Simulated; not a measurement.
**AlGaN2 (P3m1): the host for defect calculations**

Before any defect goes in: AlGaN2 (P3m1) at rest, and how it screens a charge.

Calculated with an electronic-structure code; plane-wave PAW DFT, PBEsol; relaxation of the host's cell and atoms; PAW set soft_1, in the first sound run; inputs show where later runs differ.

Report form: the programs' logs are mostly left out.

## 1. Set-up

Symmetry: P3m1, No. 156, trigonal system. Conventional cell: a = 3.145 Å, b = 3.145 Å, c = 5.097 Å, α = 90.00°, β = 90.00°, γ = 120.00°. Nearest to Al lie 4 N at 1.89 to 1.90 Å. Nearest to Ga lie 4 N at 1.93 to 1.96 Å. N has 3 Al at 1.90 Å and 1 Ga at 1.96 Å nearest. Nearest to N lie 1 Al at 1.89 Å and 3 Ga at 1.93 Å. Farther neighbours and most contacts between anions are not listed.

## 2. Host cell relaxation

Lattice and positions are set free, within the symmetry that the program keeps.

Contents of cell/input.yaml:

```yaml
crystal:
  lattice:
    - [3.1452826, 0.0, 0.0]
    - [-1.5726413, 2.7238947, 0.0]
    - [0.0, 0.0, 5.0968937]
  atoms:
    - { symbol: Al, position: [0.0, 0.0, 0.99926377] }
    - { symbol: Ga, position: [0.66666667, 0.33333333, 0.49717421] }
    - { symbol: "N", position: [0.66666667, 0.33333333, 0.11180364] }
    - { symbol: "N", position: [0.0, 0.0, 0.62815839] }
basis:
  ecutwfc: 420
  xc_grid: 2
hamiltonian:
  xc: pbesol
  pseudopotentials: { kind: paw, paw: { folder: soft_1 }, xc_functional: pbe }
kpoints:
  mp_grid: { grid: [10, 10, 6] }
scf:
  occupations: { method: fixed }
  max_iter: 100
relax:
  f_tol: 0.005
  max_steps: 60
  cell: {}
output:
  forces: true
  stress: true
checkpoint:
  write: "../cell.run"
  compress: false
  write_wavefunctions: false
  write_every: 100000
```

Run with:

```
$ dft run input.yaml --threads 4 --pin off --max-ram 15073MiB --backend cpu --events-out ev --progress --plain --runs-dir out
```

The job ended after 5 s (4 threads of Intel Xeon Platinum 8375C at 2.90GHz (Ice Lake), shared host; peak memory 0.46 GiB).

Step by step:

```
step  energy less that of the first step (eV)  largest force component (eV/Å)  pressure (GPa)  volume (Å³)
   1                                   0.0000                          0.1330            0.15        43.67
   2                                  -0.0004                          0.0636            0.09        43.68
   3                                  -0.0005                          0.0059            0.00        43.70
   4                                  -0.0005                          0.0026            0.00        43.70
  5*                                  -0.0005                          0.0026            0.00        43.70
```

Relaxation steps marked * repeat the geometry before them on a plane-wave basis chosen anew for their cell, so energy and pressure can jump there.

Forces are held to the 6 operations that the run works with; a distortion that breaks them can't arise in this run.

```
conventional cell, symmetrised  before  after  change
                         a (Å)   3.145  3.147  +0.0 %
                         b (Å)   3.145  3.147  +0.0 %
                         c (Å)   5.097  5.096  -0.0 %
              volume (Å³/atom)   10.92  10.92  +0.1 %
```

Final coordinates:

```xyz
4
Lattice="3.1466 0.0000 0.0000 -1.5733 2.7250 0.0000 0.0000 0.0000 5.0964" Properties=species:S:1:pos:R:3 pbc="T T T"
Al    0.0000    0.0000    5.0940
Ga    1.5733    0.9083    2.5340
N     1.5733    0.9083    0.5735
N     0.0000    0.0000    3.1961
```

Numbers from this step:

```yaml
pressure: 0.002209 GPa
```

## 3. Dielectric tensors of the host

The response to a uniform electric field gives the electronic dielectric tensor.

This step: plane-wave PAW DFPT, PBEsol; dielectric tensors, Born charges and zone-centre modes of the host; PAW set soft_1.

Contents of eps/input.yaml:

```yaml
crystal:
  lattice:
    - [3.1466060254, 0.0, 0.0]
    - [-1.5733030127, 2.7250407537, 0.0]
    - [0.0, 0.0, 5.0964076947]
  atoms:
    - { symbol: Al, position: [0.0, 0.0, 0.9995263695] }
    - { symbol: Ga, position: [0.6666666667, 0.3333333333, 0.4972055578] }
    - { symbol: "N", position: [0.6666666667, 0.3333333333, 0.1125363941] }
    - { symbol: "N", position: [0.0, 0.0, 0.6271316886] }
basis:
  ecutwfc: 420
hamiltonian:
  xc: pbesol
  pseudopotentials: { kind: paw, paw: { folder: soft_1 }, xc_functional: pbe }
kpoints:
  mp_grid: { grid: [9, 9, 5] }
scf:
  occupations: { method: fixed }
  max_iter: 100
phonons:
  method: dfpt
  dielectric: true
  rigid_motions: translations
```

Wall time 36 s (4 threads); peak memory 0.98 GiB.

Electronic dielectric tensor:

```
5.11 0.00 0.00
0.00 5.11 0.00
0.00 0.00 5.28
```

Static dielectric tensor:

```
 9.11  0.00  0.00
 0.00  9.11  0.00
 0.00  0.00 10.27
```

The principal values of the electronic dielectric tensor are 5.11, 5.11 and 5.28. The principal values of the static dielectric tensor are 9.11, 9.11 and 10.27.

## 4. Primitive cell on a dense mesh

A dense mesh gives the host's converged energy, against which the supercell's sampling is tested.

This step: plane-wave PAW DFT, PBEsol; single point of the host's primitive cell on a dense mesh; PAW set soft_1.

dense/input.yaml, as its differences from eps/input.yaml of step 3:

```diff
@@ -12,2 +12,3 @@
   ecutwfc: 420
+  xc_grid: 2
 hamiltonian:
@@ -16,9 +17,5 @@
 kpoints:
-  mp_grid: { grid: [9, 9, 5] }
+  mp_grid: { grid: [10, 10, 6] }
 scf:
-  occupations: { method: fixed }
-  max_iter: 100
-phonons:
-  method: dfpt
-  dielectric: true
-  rigid_motions: translations
+  occupations: { method: fermi_dirac, width: 0.01 }
+  max_iter: 80
```

The job ended after 1.1 s (4 threads; peak memory 0.43 GiB).

## 5. Self-consistent run

This step: plane-wave PAW DFT, PBEsol; single point of the defect-free supercell, a test of its k-points; PAW set soft_1.

System of this step: AlGaN2 (P3m1). The structure is trigonal, space group P3m1 (No. 156). The conventional cell has a = 3.147 Å, b = 3.147 Å, c = 5.096 Å, α = 90.00°, β = 90.00°, γ = 120.00°. Nearest to Al lie 4 N at 1.90 to 1.91 Å. Nearest to Ga lie 4 N at 1.93 to 1.96 Å. Nearest to N lie 3 Al at 1.91 Å and 1 Ga at 1.96 Å. Nearest to N lie 1 Al at 1.90 Å and 3 Ga at 1.93 Å. Farther neighbours and most contacts between anions are not listed.

Contents of pristine.sampling/input.yaml:

```yaml
crystal:
  lattice:
    - [6.2932120508, 0.0, 0.0]
    - [-3.1466060254, 5.4500815074, 0.0]
    - [0.0, 0.0, 10.1928153894]
  atoms:
    - { symbol: Al, position: [0.0, 0.0, 0.4997631848] }
    - { symbol: Ga, position: [0.3333333334, 0.1666666666, 0.2486027789] }
    - { symbol: "N", position: [0.3333333334, 0.1666666666, 0.056268197] }
    - { symbol: "N", position: [0.0, 0.0, 0.3135658443] }
    - { symbol: Al, position: [0.0, 0.0, 0.9997631848] }
    - { symbol: Ga, position: [0.3333333334, 0.1666666666, 0.7486027789] }
    - { symbol: "N", position: [0.3333333334, 0.1666666666, 0.556268197] }
    - { symbol: "N", position: [0.0, 0.0, 0.8135658443] }
    - { symbol: Al, position: [0.0, 0.5, 0.4997631848] }
    - { symbol: Ga, position: [0.3333333334, 0.6666666666, 0.2486027789] }
    - { symbol: "N", position: [0.3333333334, 0.6666666666, 0.056268197] }
    - { symbol: "N", position: [0.0, 0.5, 0.3135658443] }
    - { symbol: Al, position: [0.0, 0.5, 0.9997631848] }
    - { symbol: Ga, position: [0.3333333334, 0.6666666666, 0.7486027789] }
    - { symbol: "N", position: [0.3333333334, 0.6666666666, 0.556268197] }
    - { symbol: "N", position: [0.0, 0.5, 0.8135658443] }
    - { symbol: Al, position: [0.5, 0.0, 0.4997631848] }
    - { symbol: Ga, position: [0.8333333333, 0.1666666666, 0.2486027789] }
    - { symbol: "N", position: [0.8333333333, 0.1666666666, 0.056268197] }
    - { symbol: "N", position: [0.5, 0.0, 0.3135658443] }
    - { symbol: Al, position: [0.5, 0.0, 0.9997631848] }
    - { symbol: Ga, position: [0.8333333333, 0.1666666666, 0.7486027789] }
    - { symbol: "N", position: [0.8333333333, 0.1666666666, 0.556268197] }
    - { symbol: "N", position: [0.5, 0.0, 0.8135658443] }
    - { symbol: Al, position: [0.5, 0.5, 0.4997631848] }
    - { symbol: Ga, position: [0.8333333333, 0.6666666666, 0.2486027789] }
    - { symbol: "N", position: [0.8333333333, 0.6666666666, 0.056268197] }
    - { symbol: "N", position: [0.5, 0.5, 0.3135658443] }
    - { symbol: Al, position: [0.5, 0.5, 0.9997631848] }
    - { symbol: Ga, position: [0.8333333333, 0.6666666666, 0.7486027789] }
    - { symbol: "N", position: [0.8333333333, 0.6666666666, 0.556268197] }
    - { symbol: "N", position: [0.5, 0.5, 0.8135658443] }
basis:
  ecutwfc: 420
  xc_grid: 2
hamiltonian:
  xc: pbesol
  pseudopotentials: { kind: paw, paw: { folder: soft_1 }, xc_functional: pbe }
kpoints:
  mp_grid: { grid: [1, 1, 1], shift: [0.25, 0.25, 0.25] }
scf:
  occupations: { method: fermi_dirac, width: 0.01 }
  max_iter: 80
```

It took 1.6 s on 4 threads; peak memory 0.64 GiB.

This step gave:

| Quantity | Value |
| --- | --- |
| energy over dense mesh | -0.1119 eV/atom |

## 6. Defect free supercell relaxed from its symmetric sites

This cell, the one that will hold the defects, is built from the relaxed host. Its coarser k-points can move the atoms a little, so it is relaxed from the symmetric sites, as the reference for the test of stability.

This step: plane-wave PAW DFT, PBEsol; relaxation of the defect-free supercell from its symmetric sites; PAW set soft_1.

pristine.symmetric/input.yaml, as its differences from pristine.sampling/input.yaml of step 5:

```diff
@@ -45,3 +45,3 @@
 kpoints:
-  mp_grid: { grid: [1, 1, 1], shift: [0.25, 0.25, 0.25] }
+  mp_grid: { grid: [2, 2, 2], shift: [0.5, 0.5, 0.5] }
 scf:
@@ -49 +49,12 @@
   max_iter: 80
+output:
+  forces: true
+relax:
+  f_tol: 0.01
+  max_steps: 60
+  escape_saddle: false
+checkpoint:
+  write: "../pristine.symmetric.run"
+  compress: false
+  write_wavefunctions: false
+  write_every: 100000
```

Wall time 7.2 s (4 threads); peak memory 1 GiB; 27 s of CPU time.

No atom moved by 0.005 Å in the relaxation.

## 7. Defect free supercell relaxed from displaced atoms

This step: plane-wave PAW DFT, PBEsol; relaxation of the defect-free supercell from random displacements, a test of the host's stability; PAW set soft_1.

pristine.rattled/input.yaml, as its differences from pristine.symmetric/input.yaml of step 6:

```diff
@@ -53,6 +53,6 @@
   f_tol: 0.01
-  max_steps: 60
-  escape_saddle: false
+  max_steps: 120
+  random_displacement: { amplitude: 0.08, seed: 7611 }
 checkpoint:
-  write: "../pristine.symmetric.run"
+  write: "../pristine.rattled.run"
   compress: false
```

The job ended after 23 s (4 threads; peak memory 1.2 GiB; 87 s of CPU time).

Relaxation path:

```
step  energy less that of the first step (eV)  largest force component (eV/Å)
   1                                   0.0000                          2.3801
   2                                  -1.1566                          1.3050
   3                                  -1.5736                          0.0503
   4                                  -1.5736                          0.0507
   5                                  -1.5743                          0.0228
   6                                  -1.5745                          0.0112
   7                                  -1.5745                          0.0005
```

The relaxation ends 49 meV an atom lower than the displaced start, with a largest force component of 4.7e-4 eV/Å.

## 8. Outcome

- primitive cell vectors, lengths: 3.147, 3.147, 5.096 Å
- electronic dielectric constant: principal values (5.11, 5.11, 5.28)
- static dielectric constant: principal values (9.11, 9.11, 10.27)
- gap on the k-mesh of the response run (PBEsol): 2.82 eV
- supercell relaxed in its symmetry less the displaced and relaxed one: 0.000 eV
- energy an atom at one point at (¼, ¼, ¼) less that on the dense mesh: -0.112 eV

Step 7: The energy fell by 1.575 eV from the randomly displaced start; the atoms end within 0.005 Å of the sites as typed, once the mean shift is taken out. The displaced cell ends within 0.01 eV of the symmetric one relaxed in its symmetry, so no lower structure shows in this supercell. The k-mesh can miss the band edges, so this gap is an upper bound at this level. All at zero temperature.

[Logs are printed without paths, hosts, clocks, repeated set-up lines and the standing remarks that a program may print on its own settings, such as how far it seeks lower states.]

[Hosts, paths, dates, database ids (printed as entryN), source tags and the programs' standing remarks are cut or masked in the printed files.]

[Runs of the host that timed out are not shown.]

[For some hosts the program warned that the k-mesh of the response run may be too coarse for force constants and the static dielectric constant; such warnings are not always shown.]

[The program warned that the k-mesh of a response run behind this text may be too coarse: force constants, and the static dielectric constant and all else formed from them, are not shown converged.]
